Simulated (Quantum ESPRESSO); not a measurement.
# Collinear magnetic orders of PrO2 with Quantum ESPRESSO

Aim: find out which collinear order of PrO2 costs least.

Method: PBE with U = 6 eV on Pr f (atomic projectors); plane waves with SSSP 1.3 efficiency PBE potentials, no spin-orbit coupling, in Quantum ESPRESSO 7.5.

The database entry behind the starting cell differs from later determinations by our own check (0.1 to 0.3 % short, probably kX units), so it need not match the best structure at ambient conditions.

## Step 1: The starting structure

It takes space group Fm-3m (No. 225, cubic). Conventional cell: a = 5.381 Å, b = 5.381 Å, c = 5.381 Å, α = 90.00°, β = 90.00°, γ = 90.00°. Nearest to Pr lie 8 O at 2.33 Å. O has 4 Pr at 2.33 Å nearest. Farther neighbours and most contacts between anions are not listed.

The cell comes from the Crystallography Open Database.

## Step 2: Run 1, typed as ferro +

The signs are those of the starting moments on the seeded atoms, the atoms that are given a moment.

Input file pw.in:

```
&CONTROL
  calculation = 'scf'
  prefix = 'pwscf'
  outdir = './tmp'
  pseudo_dir = './pseudo'
  disk_io = 'nowf'
/
&SYSTEM
  ibrav = 0
  celldm(1) = 8
  nat = 3
  ntyp = 2
  ecutwfc = 55
  ecutrho = 440
  nbnd = 21
  occupations = 'smearing'
  smearing = 'fd'
  degauss = 0.00734986
  nspin = 2
  starting_magnetization(1) = 0.1538
  starting_magnetization(2) = 0
/
&ELECTRONS
  conv_thr = 6d-09
  electron_maxstep = 150
  mixing_beta = 0.3
/
ATOMIC_SPECIES
Pr    140.9077 Pr.paw.z_13.atompaw.wentzcovitch.v1.2.upf
O      15.9990 O.pbe-n-kjpaw_psl.0.1.UPF
CELL_PARAMETERS alat
   0.0000000000000    0.6355385172882    0.6355385172882
   0.6355385172882    0.0000000000000    0.6355385172882
   0.6355385172882    0.6355385172882    0.0000000000000
ATOMIC_POSITIONS crystal
Pr      0.0000000000    0.0000000000    0.0000000000
O       0.2500000000    0.2500000000    0.2500000000
O       0.7500000000    0.7500000000    0.7500000000
K_POINTS automatic
8 8 8 0 0 0
HUBBARD {atomic}
U Pr-4f 6.0000
```

Started as:

```console
$ OMP_NUM_THREADS=1 mpirun -n 2 pw.x -nk 2 -in pw.in > pw.out
```

The program printed:

```text
Program PWSCF v.7.5 starts

     file Pr.paw.z_13.atompaw.wentzcovitch.v1.2.upf: wavefunction(s)  6S 0P 5D 0D 0F renormalized
     file O.pbe-n-kjpaw_psl.0.1.UPF: wavefunction(s)  2P renormalized
     Message from routine setup:
     using ibrav=0 with symmetry is DISCOURAGED, use correct ibrav instead

     K-points division:     npool     =       2
     Subspace diagonalization in iterative solution of the eigenvalue problem:

     G-vector sticks info
     --------------------
     sticks:   dense  smooth     PW     G-vecs:    dense   smooth      PW
     Sum        1561     769    241                40857    14361    2445

     Using Slab Decomposition

     bravais-lattice index     =            0
     lattice parameter (alat)  =       8.0000  a.u.
     unit-cell volume          =     262.8607 (a.u.)^3
     number of atoms/cell      =            3
     number of atomic types    =            2
     number of electrons       =        25.00
     number of Kohn-Sham states=           21
     kinetic-energy cutoff     =      55.0000  Ry
     charge density cutoff     =     440.0000  Ry
     scf convergence threshold =      6.0E-09
     mixing beta               =       0.3000
     number of iterations used =            8  plain     mixing
     Exchange-correlation= SLA  PW   PBX  PBC
                           (   1   4   3   4   0   0   0)
     Hubbard projectors: atomic
     Hubbard parameters of DFT+U (Dudarev formulation) in eV:
     U(Pr-4f) =  6.0000

     Internal variables: lda_plus_u =T, lda_plus_u_kind = 0

     Internal variables: orbital_resolved =F, hub_pot_fix =F, apply_U = F

     celldm(1)=   8.000000  celldm(2)=   0.000000  celldm(3)=   0.000000
     celldm(4)=   0.000000  celldm(5)=   0.000000  celldm(6)=   0.000000

     crystal axes: (cart. coord. in units of alat)
               a(1) = (   0.000000   0.635539   0.635539 )
               a(2) = (   0.635539   0.000000   0.635539 )
               a(3) = (   0.635539   0.635539   0.000000 )

     reciprocal axes: (cart. coord. in units 2 pi/alat)
               b(1) = ( -0.786734  0.786734  0.786734 )
               b(2) = (  0.786734 -0.786734  0.786734 )
               b(3) = (  0.786734  0.786734 -0.786734 )

     PseudoPot. # 1 for Pr read from file:
     Pr.paw.z_13.atompaw.wentzcovitch.v1.2.upf
     Pseudo is Projector augmented-wave + core cor, Zval = 13.0
     Generated using ATOMPAW code
     Shape of augmentation charge: BESSEL
     Using radial grid of 1103 points,  8 beta functions with:
                l(1) =   0
                l(2) =   0
                l(3) =   1
                l(4) =   1
                l(5) =   2
                l(6) =   2
                l(7) =   3
                l(8) =   3
     Q(r) pseudized with 0 coefficients

     PseudoPot. # 2 for O  read from file:
     O.pbe-n-kjpaw_psl.0.1.UPF
     Pseudo is Projector augmented-wave + core cor, Zval =  6.0
     Generated using "atomic" code by A. Dal Corso  v.5.0.99 svn rev. 10869
     Shape of augmentation charge: BESSEL
     Using radial grid of 1095 points,  4 beta functions with:
                l(1) =   0
                l(2) =   0
                l(3) =   1
                l(4) =   1
     Q(r) pseudized with 0 coefficients

     atomic species   valence    mass     pseudopotential
     Pr               13.00   140.90770     Pr( 1.00)
     O                 6.00    15.99900     O ( 1.00)

     Starting magnetic structure
     atomic species   magnetization
     Pr              0.154
     O               0.000

     48 Sym. Ops., with inversion, found

   Cartesian axes

     site n.     atom                  positions (alat units)
         1        Pr     tau(   1) = (   0.0000000   0.0000000   0.0000000  )
         2        O      tau(   2) = (   0.3177693   0.3177693   0.3177693  )
         3        O      tau(   3) = (   0.9533078   0.9533078   0.9533078  )

     number of k points=    29  Fermi-Dirac smearing, width (Ry)=  0.0073
                       cart. coord. in units 2pi/alat
        k(    1) = (   0.0000000   0.0000000   0.0000000), wk =   0.0019531
        k(    2) = (   0.0983418   0.0983418  -0.0983418), wk =   0.0156250
        k(    3) = (   0.1966836   0.1966836  -0.1966836), wk =   0.0156250
        k(    4) = (   0.2950254   0.2950254  -0.2950254), wk =   0.0156250
        k(    5) = (  -0.3933672  -0.3933672   0.3933672), wk =   0.0078125
        [... 24 further k-points ...]

     Dense  grid:    40857 G-vectors     FFT dimensions: (  50,  50,  50)

     Smooth grid:    14361 G-vectors     FFT dimensions: (  36,  36,  36)

     Generating pointlists ...
     new r_m :   0.2270 (alat units)  1.8163 (a.u.) for type    1
     new r_m :   0.2270 (alat units)  1.8163 (a.u.) for type    2

     Initial potential from superposition of free atoms

     starting charge      24.9926, renormalised to      25.0000

     STARTING HUBBARD OCCUPATIONS:

     =================== HUBBARD OCCUPATIONS ===================
     ------------------------ ATOM    1 ------------------------
     Tr[ns(  1)] (up, down, total) =   2.00000  0.00000  2.00000
     Atomic magnetic moment for atom   1 =   2.00000
     [... lines left out ...]
     Number of occupied Hubbard levels =    2.0000

     Atomic wfc used for Hubbard projectors are NOT orthogonalized

     Starting wfcs are   40 randomized atomic wfcs
     Checking if some PAW data can be deallocated...

     Self-consistent Calculation

     iteration #  1     ecut=    55.00 Ry     beta= 0.30
     Davidson diagonalization with overlap
     ethr =  1.00E-02,  avg # of iterations =  1.9

     =================== HUBBARD OCCUPATIONS ===================
     ------------------------ ATOM    1 ------------------------
     Tr[ns(  1)] (up, down, total) =   0.99561  0.11264  1.10825
     Atomic magnetic moment for atom   1 =   0.88297
     [... lines left out ...]
     Number of occupied Hubbard levels =    1.1083

     total energy              =    -591.21478232 Ry
     estimated scf accuracy    <       1.99564470 Ry

     total magnetization       =     1.00 Bohr mag/cell
     absolute magnetization    =     1.10 Bohr mag/cell

     iteration #  2     ecut=    55.00 Ry     beta= 0.30
     Davidson diagonalization with overlap
     ethr =  7.98E-03,  avg # of iterations =  2.0

     total energy              =    -591.30430625 Ry
     estimated scf accuracy    <       2.11019148 Ry

     total magnetization       =     2.10 Bohr mag/cell
     absolute magnetization    =     2.80 Bohr mag/cell

     iteration #  3     ecut=    55.00 Ry     beta= 0.30
     Davidson diagonalization with overlap
     ethr =  7.98E-03,  avg # of iterations =  1.0

     total energy              =    -591.72849469 Ry
     estimated scf accuracy    <       0.33601954 Ry

     total magnetization       =     1.00 Bohr mag/cell
     absolute magnetization    =     1.23 Bohr mag/cell

     [... further iterations left out ...]

     iteration # 23     ecut=    55.00 Ry     beta= 0.30
     Davidson diagonalization with overlap
     ethr =  4.31E-08,  avg # of iterations =  2.0

     total energy              =    -591.78782633 Ry
     estimated scf accuracy    <       0.00000162 Ry

     total magnetization       =     1.00 Bohr mag/cell
     absolute magnetization    =     2.30 Bohr mag/cell

     iteration # 24     ecut=    55.00 Ry     beta= 0.30
     Davidson diagonalization with overlap
     ethr =  6.47E-09,  avg # of iterations =  1.0

     total energy              =    -591.78782636 Ry
     estimated scf accuracy    <       0.00000031 Ry

     total magnetization       =     1.00 Bohr mag/cell
     absolute magnetization    =     2.30 Bohr mag/cell

     iteration # 25     ecut=    55.00 Ry     beta= 0.30
     Davidson diagonalization with overlap
     ethr =  1.23E-09,  avg # of iterations =  2.0

     total energy              =    -591.78782641 Ry
     estimated scf accuracy    <       0.00000002 Ry

     total magnetization       =     1.00 Bohr mag/cell
     absolute magnetization    =     2.30 Bohr mag/cell

     iteration # 26     ecut=    55.00 Ry     beta= 0.30
     Davidson diagonalization with overlap
     ethr =  8.69E-11,  avg # of iterations =  3.2

     Magnetic moment per site  (integrated on atomic sphere of radius R)
     atom   1 (R=0.227)  charge=  8.2348  magn=  1.5351
     atom   2 (R=0.227)  charge=  6.1845  magn= -0.3153
     atom   3 (R=0.227)  charge=  6.1845  magn= -0.3153

     End of self-consistent calculation

     =================== HUBBARD OCCUPATIONS ===================
     ------------------------ ATOM    1 ------------------------
     Tr[ns(  1)] (up, down, total) =   1.92157  0.20981  2.13139
     Atomic magnetic moment for atom   1 =   1.71176
     [... lines left out ...]
     Number of occupied Hubbard levels =    2.1314

     [... lines left out ...]
     the Fermi energy is    11.7265 ev

!    total energy              =    -591.78782642 Ry
     total all-electron energy =      -809.481611 Ry
     estimated scf accuracy    <          1.4E-09 Ry
     smearing contrib. (-TS)   =      -0.00691060 Ry
     internal energy E=F+TS    =    -591.78091583 Ry

     The total energy is F=E-TS. E is the sum of the following terms:
     one-electron contribution =     -14.14519406 Ry
     hartree contribution      =      28.70676821 Ry
     xc contribution           =     -27.13820669 Ry
     ewald contribution        =    -140.98442809 Ry
     Hubbard energy            =       0.24443376 Ry
     one-center paw contrib.   =    -438.46428895 Ry

     total magnetization       =     1.00 Bohr mag/cell
     absolute magnetization    =     2.30 Bohr mag/cell

     convergence has been achieved in  26 iterations

=------------------------------------------------------------------------------=
   JOB DONE.
=------------------------------------------------------------------------------=
```

The job ended after 47 s (2 MPI ranks of AMD EPYC 9R45, shared host; peak memory 0.57 GiB).

Spin moment in the atom's sphere by atom:

```
atom  spin moment in the atom's sphere (μB)
 Pr1                                   1.54
  O2                                  -0.32
  O3                                  -0.32
```

Numbers from this step:

| Quantity | Value |
| --- | --- |
| smearing term TS | 0.09402 eV |
| magnetization | 1 μB |
| absolute magnetization | 2.296 μB |
| final state | ferromagnetic |

## Step 3: Run 2, typed as antiferro q=(0,0,1/2) +−

This order needs a doubled cell of 6 atoms. The wavevector q is in fractions of the reciprocal vectors of the crystal's primitive cell, as the cells of these inputs are built from it; moments change sign between cells as cos(2π q·R).

Input file pw.in:

```
&CONTROL
  calculation = 'scf'
  prefix = 'pwscf'
  outdir = './tmp'
  pseudo_dir = './pseudo'
  disk_io = 'nowf'
/
&SYSTEM
  ibrav = 0
  celldm(1) = 8
  nat = 6
  ntyp = 3
  ecutwfc = 55
  ecutrho = 440
  nbnd = 35
  occupations = 'smearing'
  smearing = 'fd'
  degauss = 0.00734986
  nspin = 2
  starting_magnetization(1) = 0.1538
  starting_magnetization(2) = -0.1538
  starting_magnetization(3) = 0
/
&ELECTRONS
  conv_thr = 1.2d-08
  electron_maxstep = 150
  mixing_beta = 0.3
/
ATOMIC_SPECIES
Pr1   140.9077 Pr.paw.z_13.atompaw.wentzcovitch.v1.2.upf
Pr2   140.9077 Pr.paw.z_13.atompaw.wentzcovitch.v1.2.upf
O      15.9990 O.pbe-n-kjpaw_psl.0.1.UPF
CELL_PARAMETERS alat
   0.0000000000000    0.6355385172882    0.6355385172882
   0.6355385172882    0.0000000000000    0.6355385172882
   1.2710770345764    1.2710770345764    0.0000000000000
ATOMIC_POSITIONS crystal
Pr1     0.0000000000    0.0000000000    0.0000000000
Pr2     0.0000000000    0.0000000000    0.5000000000
O       0.2500000000    0.2500000000    0.1250000000
O       0.2500000000    0.2500000000    0.6250000000
O       0.7500000000    0.7500000000    0.3750000000
O       0.7500000000    0.7500000000    0.8750000000
K_POINTS automatic
8 8 4 0 0 0
HUBBARD {atomic}
U Pr1-4f 6.0000
U Pr2-4f 6.0000
```

The program printed:

```text
     [... lines left out ...]
Program PWSCF v.7.5 starts
     [... lines left out ...]
     number of atoms/cell      =            6
     [... lines left out ...]
     number of electrons       =        50.00
     number of Kohn-Sham states=           35
     kinetic-energy cutoff     =      55.0000  Ry
     charge density cutoff     =     440.0000  Ry
     scf convergence threshold =      1.2E-08
     [... lines left out ...]
     12 Sym. Ops., with inversion, found
     [... lines left out ...]
     number of k points=    35  Fermi-Dirac smearing, width (Ry)=  0.0073
     [... lines left out ...]
     iteration #150     ecut=    55.00 Ry     beta= 0.30
     [... lines left out ...]
     estimated scf accuracy    <       0.00823672 Ry
     total magnetization       =     0.88 Bohr mag/cell
     absolute magnetization    =     3.82 Bohr mag/cell
     [... lines left out ...]
     convergence NOT achieved after 150 iterations: stopping
[key lines of the parts left out:]
total energy              =   -1183.58490387 Ry
```

Elapsed: 15 min, on 2 MPI ranks; peak memory 1.2 GiB.

Residual by cycle:

cycle, log10 residual and a bar from the least value:
```
        1        1.7 ##############################
       15        0.0 ##############
       28       -0.7 #########
       42       -1.5 #
       55       -0.9 #######
       69       -1.6 
       82       -1.6 
       96       -0.4 ###########
      109       -0.9 ######
      123       -0.9 ######
      136       -1.3 ###
      150       -1.0 ######
```

The run stopped without converging, so none of its numbers is a property of the system.

After 150 cycles the residual stands at 0.11, against 0.026 at cycle 76 and a least value of 0.015. The cap of 150 cycles in the input ended the loop.

[end of part 1 of 2]

[Logs and program files are shortened in this print: banners, set-up blocks, solver, clock and traceback lines can be left out without a mark of their own.]

[Logs are printed without paths, hosts, clocks, repeated set-up lines and the standing remarks that a program may print on its own settings, such as how far it seeks lower states.]

[Hosts, paths, dates, database ids (printed as entryN), source tags and the programs' standing remarks are cut or masked in the printed files.]

[Where a cell is said to come from a database of computed structures, the database is the Materials Project.]
